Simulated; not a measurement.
## Fe5Co3: which magnetic order is lowest

A self-consistent run ends on one state, which hangs on the start. Several orders of Fe5Co3 are therefore started and their energies compared.

Method: LDA; plane-wave spin-polarised DFT, collinear, default PAW files, self-consistent single point.

Most raw output is cut from this account.

## Step 1: The starting structure

It takes space group Im-3m (No. 229, cubic). The conventional cell has a = 5.542 Å, b = 5.542 Å, c = 5.542 Å, α = 90.00°, β = 90.00°, γ = 90.00°. Nearest to Fe lie 8 Fe at 2.40 Å. Fe has 6 Co at 2.40 Å and 2 Fe at 2.40 Å nearest. Co has 8 Fe at 2.40 Å nearest. Farther neighbours are not listed.

## Step 2: Order 1, typed as ferro ++++++++

The density is converged from the given moments; the state reached depends on that start.

All moments start parallel, the simplest order.

File input.yaml:

```yaml
crystal:
  lattice:
    - [-2.770908, 2.770908, 2.770908]
    - [2.770908, -2.770908, 2.770908]
    - [2.770908, 2.770908, -2.770908]
  atoms:
    - { symbol: Fe, position: [0.0, 0.0, 0.0], spin: 2.8 }
    - { symbol: Fe, position: [0.0, 0.0, 0.5], spin: 2.8 }
    - { symbol: Fe, position: [0.0, 0.5, 0.0], spin: 2.8 }
    - { symbol: Fe, position: [0.5, 0.0, 0.0], spin: 2.8 }
    - { symbol: Fe, position: [0.5, 0.5, 0.5], spin: 2.8 }
    - { symbol: Co, position: [0.0, 0.5, 0.5], spin: 2.0 }
    - { symbol: Co, position: [0.5, 0.5, 0.0], spin: 2.0 }
    - { symbol: Co, position: [0.5, 0.0, 0.5], spin: 2.0 }
magnetization:
  spin_polarized: true
kpoints:
  mp_grid: { grid: [10, 10, 10] }
hamiltonian:
  xc: lda
scf:
  occupations: { method: fermi_dirac, width: 0.1 }
  lower_state_search: "off"
checkpoint:
  write: ground.run
  compress: false
  write_wavefunctions: false
  write_every: 100000
output:
  write_density: true
  write_potential: true
  elf: true
  volumetric_format: npy
```

Run with:

```sh
$ dft run input.yaml --threads 4 --pin off --max-ram 8192MiB --backend cpu --events-out ev --progress --plain --runs-dir out
```

Elapsed: 30 s, on 4 threads of Arm Neoverse V1, shared host; peak memory 0.79 GiB; 1.9 min of CPU time.

Site moment by atom:

```
atom  site moment (μB)
 Fe1              2.23
 Fe2              2.52
 Fe3              2.52
 Fe4              2.52
 Fe5              2.52
 Co6              1.73
 Co7              1.73
 Co8              1.73
```

The run ends ferromagnetic, with moments up to 2.52 μB.

Spin density in the ac plane of the conventional cell at fractional y = 0.000, with atoms of Fe and Co within 0.2 Å of it.

Ten even steps from '0' (0.0 e/Å³) to '9' (5.4 e/Å³), each cell a mean:
```
510000163000004
100000010000000
000000000000000
000000000000000
000000000000000
000000000000000
510000153000003
920000295000016
200000021000001
000000000000000
000000000000000
000000000000000
000000000000000
200000021000001
820000295000015
```
Columns run along a (5.5 Å), rows up along c (5.5 Å), edges of the conventional cell, whose origin can differ from the input's. Atoms in or near the plane, at fractional coordinates: Fe at (0.00, 0.00), Co at (0.50, 0.00), Co at (0.00, 0.50), Co at (0.50, 0.50).

Valence density in the ac plane of the conventional cell at fractional y = 0.000, with atoms of Fe and Co within 0.2 Å of it. It is the smooth field of the valence electrons, not physical close to the nuclei.

Values in e/Å³, 15 rows by 15 columns, each cell a mean:
```
19  6  1  0  0  1  7 25 15  2  0  0  0  3 14
 4  1  0  0  0  0  1  3  2  1  0  0  0  1  3
 0  0  0  0  0  0  0  0  0  0  0  0  0  0  0
 0  0  0  0  0  0  0  0  0  0  0  0  0  0  0
 0  0  0  0  0  0  0  0  0  0  0  0  0  0  0
 3  1  0  0  0  0  1  3  2  1  0  0  0  1  2
23  6  1  0  0  1  7 24 14  2  0  0  0  2 15
40 10  1  0  0  1 10 41 24  3  0  0  0  3 25
10  3  1  0  0  1  3 10  7  1  0  0  0  1  7
 1  1  0  0  0  0  1  1  1  0  0  0  0  0  1
 0  0  0  0  0  0  0  0  0  0  0  0  0  0  0
 0  0  0  0  0  0  0  0  0  0  0  0  0  0  0
 1  1  0  0  0  0  1  1  1  0  0  0  0  0  1
 9  3  1  0  0  1  3 10  6  1  0  0  0  1  6
27  9  1  0  0  1 10 40 23  3  0  0  0  4 19
```
Columns run along a (5.5 Å), rows up along c (5.5 Å), edges of the conventional cell, whose origin can differ from the input's. Atoms in or near the plane, at fractional coordinates: Fe at (0.00, 0.00), Co at (0.50, 0.00), Co at (0.00, 0.50), Co at (0.50, 0.50).

ELF in the ac plane of the conventional cell at fractional y = 0.000, with atoms of Fe and Co within 0.2 Å of it. It is the smooth field of the valence electrons, not physical close to the nuclei.

Values, 15 rows by 15 columns, each cell a mean:
```
0.71 0.47 0.21 0.27 0.27 0.20 0.51 0.84 0.70 0.30 0.21 0.31 0.20 0.32 0.63
0.36 0.27 0.23 0.33 0.33 0.22 0.24 0.35 0.31 0.21 0.28 0.36 0.27 0.22 0.32
0.19 0.23 0.31 0.34 0.34 0.31 0.23 0.18 0.21 0.27 0.33 0.34 0.33 0.27 0.20
0.30 0.34 0.35 0.31 0.31 0.34 0.34 0.30 0.32 0.35 0.33 0.30 0.34 0.36 0.31
0.19 0.25 0.32 0.33 0.33 0.31 0.24 0.19 0.21 0.28 0.33 0.33 0.33 0.28 0.21
0.33 0.23 0.23 0.33 0.32 0.22 0.24 0.33 0.28 0.20 0.28 0.35 0.27 0.21 0.30
0.81 0.47 0.19 0.28 0.27 0.20 0.50 0.82 0.68 0.28 0.21 0.32 0.21 0.31 0.70
0.94 0.58 0.19 0.26 0.25 0.20 0.62 0.94 0.82 0.33 0.19 0.30 0.18 0.35 0.84
0.61 0.36 0.20 0.30 0.30 0.20 0.36 0.62 0.50 0.24 0.24 0.34 0.23 0.24 0.51
0.20 0.21 0.27 0.34 0.33 0.26 0.20 0.20 0.20 0.22 0.31 0.34 0.31 0.22 0.20
0.26 0.31 0.34 0.32 0.31 0.33 0.30 0.25 0.27 0.32 0.33 0.31 0.34 0.33 0.27
0.25 0.31 0.34 0.32 0.32 0.34 0.30 0.26 0.28 0.33 0.33 0.31 0.34 0.33 0.27
0.21 0.20 0.27 0.34 0.34 0.27 0.20 0.19 0.19 0.23 0.32 0.35 0.31 0.23 0.21
0.53 0.35 0.20 0.31 0.31 0.21 0.36 0.58 0.47 0.23 0.25 0.34 0.23 0.27 0.47
0.80 0.53 0.21 0.25 0.26 0.20 0.61 0.94 0.81 0.33 0.19 0.30 0.19 0.36 0.71
```
Columns run along a (5.5 Å), rows up along c (5.5 Å), edges of the conventional cell, whose origin can differ from the input's. Atoms in or near the plane, at fractional coordinates: Fe at (0.00, 0.00), Co at (0.50, 0.00), Co at (0.00, 0.50), Co at (0.50, 0.50).

## Step 3: Start 2: ferri +−−−−−−+

Now an order with opposed moments, at the same cutoff and smearing.

input.yaml, the sections that differ from step 2:

```yaml
crystal:
  lattice:
    - [-2.770908, 2.770908, 2.770908]
    - [2.770908, -2.770908, 2.770908]
    - [2.770908, 2.770908, -2.770908]
  atoms:
    - { symbol: Fe, position: [0.0, 0.0, 0.0], spin: 2.8 }
    - { symbol: Fe, position: [0.0, 0.0, 0.5], spin: -2.8 }
    - { symbol: Fe, position: [0.0, 0.5, 0.0], spin: -2.8 }
    - { symbol: Fe, position: [0.5, 0.0, 0.0], spin: -2.8 }
    - { symbol: Fe, position: [0.5, 0.5, 0.5], spin: -2.8 }
    - { symbol: Co, position: [0.0, 0.5, 0.5], spin: -2.0 }
    - { symbol: Co, position: [0.5, 0.5, 0.0], spin: -2.0 }
    - { symbol: Co, position: [0.5, 0.0, 0.5], spin: 2.0 }
# magnetization, kpoints, hamiltonian, scf, checkpoint: as in step 2
# output: removed
```

Wall time 1.8 min (4 threads); peak memory 1.2 GiB.

Site moment by atom:

```
atom  site moment (μB)
 Fe1             -2.23
 Fe2             -2.52
 Fe3             -2.52
 Fe4             -2.52
 Fe5             -2.52
 Co6             -1.73
 Co7             -1.73
 Co8             -1.73
```

The run ends ferromagnetic, with moments up to 2.52 μB; some typed moments turned over.

## Step 4: Run 3 (antiferro q=(1/2,1/2,1/2) +−−+−++−+−+−−+−+)

Wavevectors q are in fractions of the reciprocal vectors of the first cell as typed.

The cell is doubled to 16 atoms to hold this order.

File input.yaml:

```yaml
crystal:
  lattice:
    - [-5.541816, 5.541816, 5.541816]
    - [0.0, 0.0, 5.541816]
    - [0.0, 5.541816, 0.0]
  atoms:
    - { symbol: Fe, position: [0.0, 0.0, 0.0], spin: 2.8 }
    - { symbol: Fe, position: [0.5, 0.0, 0.0], spin: -2.8 }
    - { symbol: Fe, position: [0.75, 0.0, 0.5], spin: -2.8 }
    - { symbol: Fe, position: [0.25, 0.0, 0.5], spin: 2.8 }
    - { symbol: Fe, position: [0.75, 0.5, 0.0], spin: -2.8 }
    - { symbol: Fe, position: [0.25, 0.5, 0.0], spin: 2.8 }
    - { symbol: Fe, position: [0.25, 0.0, 0.0], spin: 2.8 }
    - { symbol: Fe, position: [0.75, 0.0, 0.0], spin: -2.8 }
    - { symbol: Fe, position: [0.75, 0.5, 0.5], spin: 2.8 }
    - { symbol: Fe, position: [0.25, 0.5, 0.5], spin: -2.8 }
    - { symbol: Co, position: [0.5, 0.5, 0.5], spin: 2.0 }
    - { symbol: Co, position: [0.0, 0.5, 0.5], spin: -2.0 }
    - { symbol: Co, position: [0.0, 0.5, 0.0], spin: -2.0 }
    - { symbol: Co, position: [0.5, 0.5, 0.0], spin: 2.0 }
    - { symbol: Co, position: [0.0, 0.0, 0.5], spin: -2.0 }
    - { symbol: Co, position: [0.5, 0.0, 0.5], spin: 2.0 }
magnetization:
  spin_polarized: true
kpoints:
  mp_grid: { grid: [5, 10, 10] }
hamiltonian:
  xc: lda
scf:
  occupations: { method: fermi_dirac, width: 0.1 }
  lower_state_search: "off"
checkpoint:
  write: ground.run
  compress: false
  write_wavefunctions: false
  write_every: 100000
```

The job ended after 6.4 min (4 threads; peak memory 4.5 GiB).

Residual by cycle:

cycle, log10 residual and a bar from the least value:
```
        1        1.1 ##############################
        3        1.1 ##############################
        5       -0.5 ###################
        8       -1.7 #########
       10       -2.3 #####
       12       -0.3 ####################
       14       -0.6 #################
       16       -1.2 #############
       18       -3.0 
       21       -2.7 ##
       23       -2.4 #####
       25       -2.1 ######
```

The run was cut off at its time limit.

After 25 cycles the residual stands at 0.0076.

The program's message: “Error: SIGTERM received: cancelled by the caller after 25 completed SCF iterations”

## Step 5: Run 4 (antiferro q=(0,0,1/2) +−+−−++−+−−+−++−)

This order needs a doubled cell of 16 atoms.

File input.yaml:

```yaml
crystal:
  lattice:
    - [-2.770908, 2.770908, 2.770908]
    - [2.770908, -2.770908, 2.770908]
    - [5.541816, 5.541816, -5.541816]
  atoms:
    - { symbol: Fe, position: [0.0, 0.0, 0.0], spin: 2.8 }
    - { symbol: Fe, position: [0.0, 0.0, 0.5], spin: -2.8 }
    - { symbol: Fe, position: [0.0, 0.0, 0.25], spin: 2.8 }
    - { symbol: Fe, position: [0.0, 0.0, 0.75], spin: -2.8 }
    - { symbol: Fe, position: [0.0, 0.5, 0.0], spin: -2.8 }
    - { symbol: Fe, position: [0.0, 0.5, 0.5], spin: 2.8 }
    - { symbol: Fe, position: [0.5, 0.0, 0.0], spin: 2.8 }
    - { symbol: Fe, position: [0.5, 0.0, 0.5], spin: -2.8 }
    - { symbol: Fe, position: [0.5, 0.5, 0.25], spin: 2.8 }
    - { symbol: Fe, position: [0.5, 0.5, 0.75], spin: -2.8 }
    - { symbol: Co, position: [0.0, 0.5, 0.25], spin: -2.0 }
    - { symbol: Co, position: [0.0, 0.5, 0.75], spin: 2.0 }
    - { symbol: Co, position: [0.5, 0.5, 0.0], spin: -2.0 }
    - { symbol: Co, position: [0.5, 0.5, 0.5], spin: 2.0 }
    - { symbol: Co, position: [0.5, 0.0, 0.25], spin: 2.0 }
    - { symbol: Co, position: [0.5, 0.0, 0.75], spin: -2.0 }
magnetization:
  spin_polarized: true
kpoints:
  mp_grid: { grid: [10, 10, 5] }
hamiltonian:
  xc: lda
scf:
  occupations: { method: fermi_dirac, width: 0.1 }
  lower_state_search: "off"
checkpoint:
  write: ground.run
  compress: false
  write_wavefunctions: false
  write_every: 100000
```

Wall time 6.5 min (4 threads); peak memory 6.2 GiB.

Residual by cycle:

cycle, log10 residual and a bar from the least value:
```
        1        1.2 #############################
        2        1.3 ##############################
        4        0.4 #######################
        5       -0.2 ###################
        6       -0.2 ###################
        7       -0.6 ################
        9       -1.5 #########
       10       -1.4 #########
       11       -2.5 ##
       12       -2.4 ##
       14       -2.7 
       15       -2.3 ####
```

The run was cut off at its time limit.

After 15 cycles the residual stands at 0.0056.

## Step 6: Run 5 (antiferro q=(1/2,1/2,1/2) +−+−−++−+−+−+−−+)

The cell is doubled to 16 atoms to hold this order.

File input.yaml:

```yaml
crystal:
  lattice:
    - [-5.541816, 5.541816, 5.541816]
    - [0.0, 0.0, 5.541816]
    - [0.0, 5.541816, 0.0]
  atoms:
    - { symbol: Fe, position: [0.0, 0.0, 0.0], spin: 2.8 }
    - { symbol: Fe, position: [0.5, 0.0, 0.0], spin: -2.8 }
    - { symbol: Fe, position: [0.75, 0.0, 0.5], spin: 2.8 }
    - { symbol: Fe, position: [0.25, 0.0, 0.5], spin: -2.8 }
    - { symbol: Fe, position: [0.75, 0.5, 0.0], spin: -2.8 }
    - { symbol: Fe, position: [0.25, 0.5, 0.0], spin: 2.8 }
    - { symbol: Fe, position: [0.25, 0.0, 0.0], spin: 2.8 }
    - { symbol: Fe, position: [0.75, 0.0, 0.0], spin: -2.8 }
    - { symbol: Fe, position: [0.75, 0.5, 0.5], spin: 2.8 }
    - { symbol: Fe, position: [0.25, 0.5, 0.5], spin: -2.8 }
    - { symbol: Co, position: [0.5, 0.5, 0.5], spin: 2.0 }
    - { symbol: Co, position: [0.0, 0.5, 0.5], spin: -2.0 }
    - { symbol: Co, position: [0.0, 0.5, 0.0], spin: 2.0 }
    - { symbol: Co, position: [0.5, 0.5, 0.0], spin: -2.0 }
    - { symbol: Co, position: [0.0, 0.0, 0.5], spin: -2.0 }
    - { symbol: Co, position: [0.5, 0.0, 0.5], spin: 2.0 }
magnetization:
  spin_polarized: true
kpoints:
  mp_grid: { grid: [5, 10, 10] }
hamiltonian:
  xc: lda
scf:
  occupations: { method: fermi_dirac, width: 0.1 }
  lower_state_search: "off"
checkpoint:
  write: ground.run
  compress: false
  write_wavefunctions: false
  write_every: 100000
```

The job ended after 6.4 min (4 threads; peak memory 2.5 GiB).

Residual by cycle:

cycle, log10 residual and a bar from the least value:
```
        1        1.1 ##############################
        6       -0.6 #####################
       10       -2.3 ############
       15       -1.9 ##############
       19       -1.4 #################
       24       -2.7 ##########
       28       -4.1 ###
       33       -3.2 #######
       37       -3.6 #####
       42       -4.5 
       46       -1.6 ################
       51       -2.1 #############
```

The run was cut off at its time limit.

After 51 cycles the residual stands at 0.0076.

The program's message: “Error: SIGTERM received: cancelled by the caller after 51 completed SCF iterations”

## Step 7: Energies of the orders

Lowest of the starts tried; no proof of the ground state; «order kept» is no where a typed moment turned over or fell under 0.15 μB. Ranking, by row:

```
   typed order    final state  order kept  energy over the lowest (meV an atom)  energy (meV a magnetic atom)  largest moment (μB)  net moment (μB a cell)  atoms
ferro ++++++++  ferromagnetic         yes                                     0                             0                2.524                   17.45      8
ferri +------+  ferromagnetic          no                                     0                             0                2.524                  -17.45      8
```

## Step 8: Results

```json
{
  "lowest state found": "ferromagnetic (typed ferro ++++++++)",
  "largest site moment in that state": "2.52 μB",
  "net moment a cell in that state": "17.4 μB"
}
```

What this shows: Of the runs that finished, the ferromagnetic state from the start «ferro ++++++++» lies lowest, with moments up to 2.52 μB. 1 of 2 starts lost or turned typed moments, so their energies belong to the state reached, not the one typed. Not in the ranking, since the run did not finish: «antiferro q=(1/2,1/2,1/2) +−−+−++−+−+−−+−+», «antiferro q=(0,0,1/2) +−+−−++−+−−+−++−» and «antiferro q=(1/2,1/2,1/2) +−+−−++−+−+−+−−+».

To bear in mind: Only free energies at a smearing of 0.1 eV are compared; with states at the Fermi level the differences shift at zero width. Only the starts of this study were tried, which is no proof of the ground state: further patterns and wavevectors are not in the ranking. The cell is a computed entry of a database, at its computed volume; whether it is the phase that this substance takes at low temperature was not checked, so the results belong to this structure alone. The program's own search for lower states was off in the run that this rests on.

[Logs and program files are shortened in this print: banners, set-up blocks, solver, clock and traceback lines can be left out without a mark of their own.]

[Logs are printed without paths, hosts, clocks, repeated set-up lines and the standing remarks that a program may print on its own settings, such as how far it seeks lower states.]

[Hosts, paths, dates, database ids (printed as entryN), source tags and the programs' standing remarks are cut or masked in the printed files.]

[Where a cell is said to come from a database of computed structures, the database is the Materials Project.]
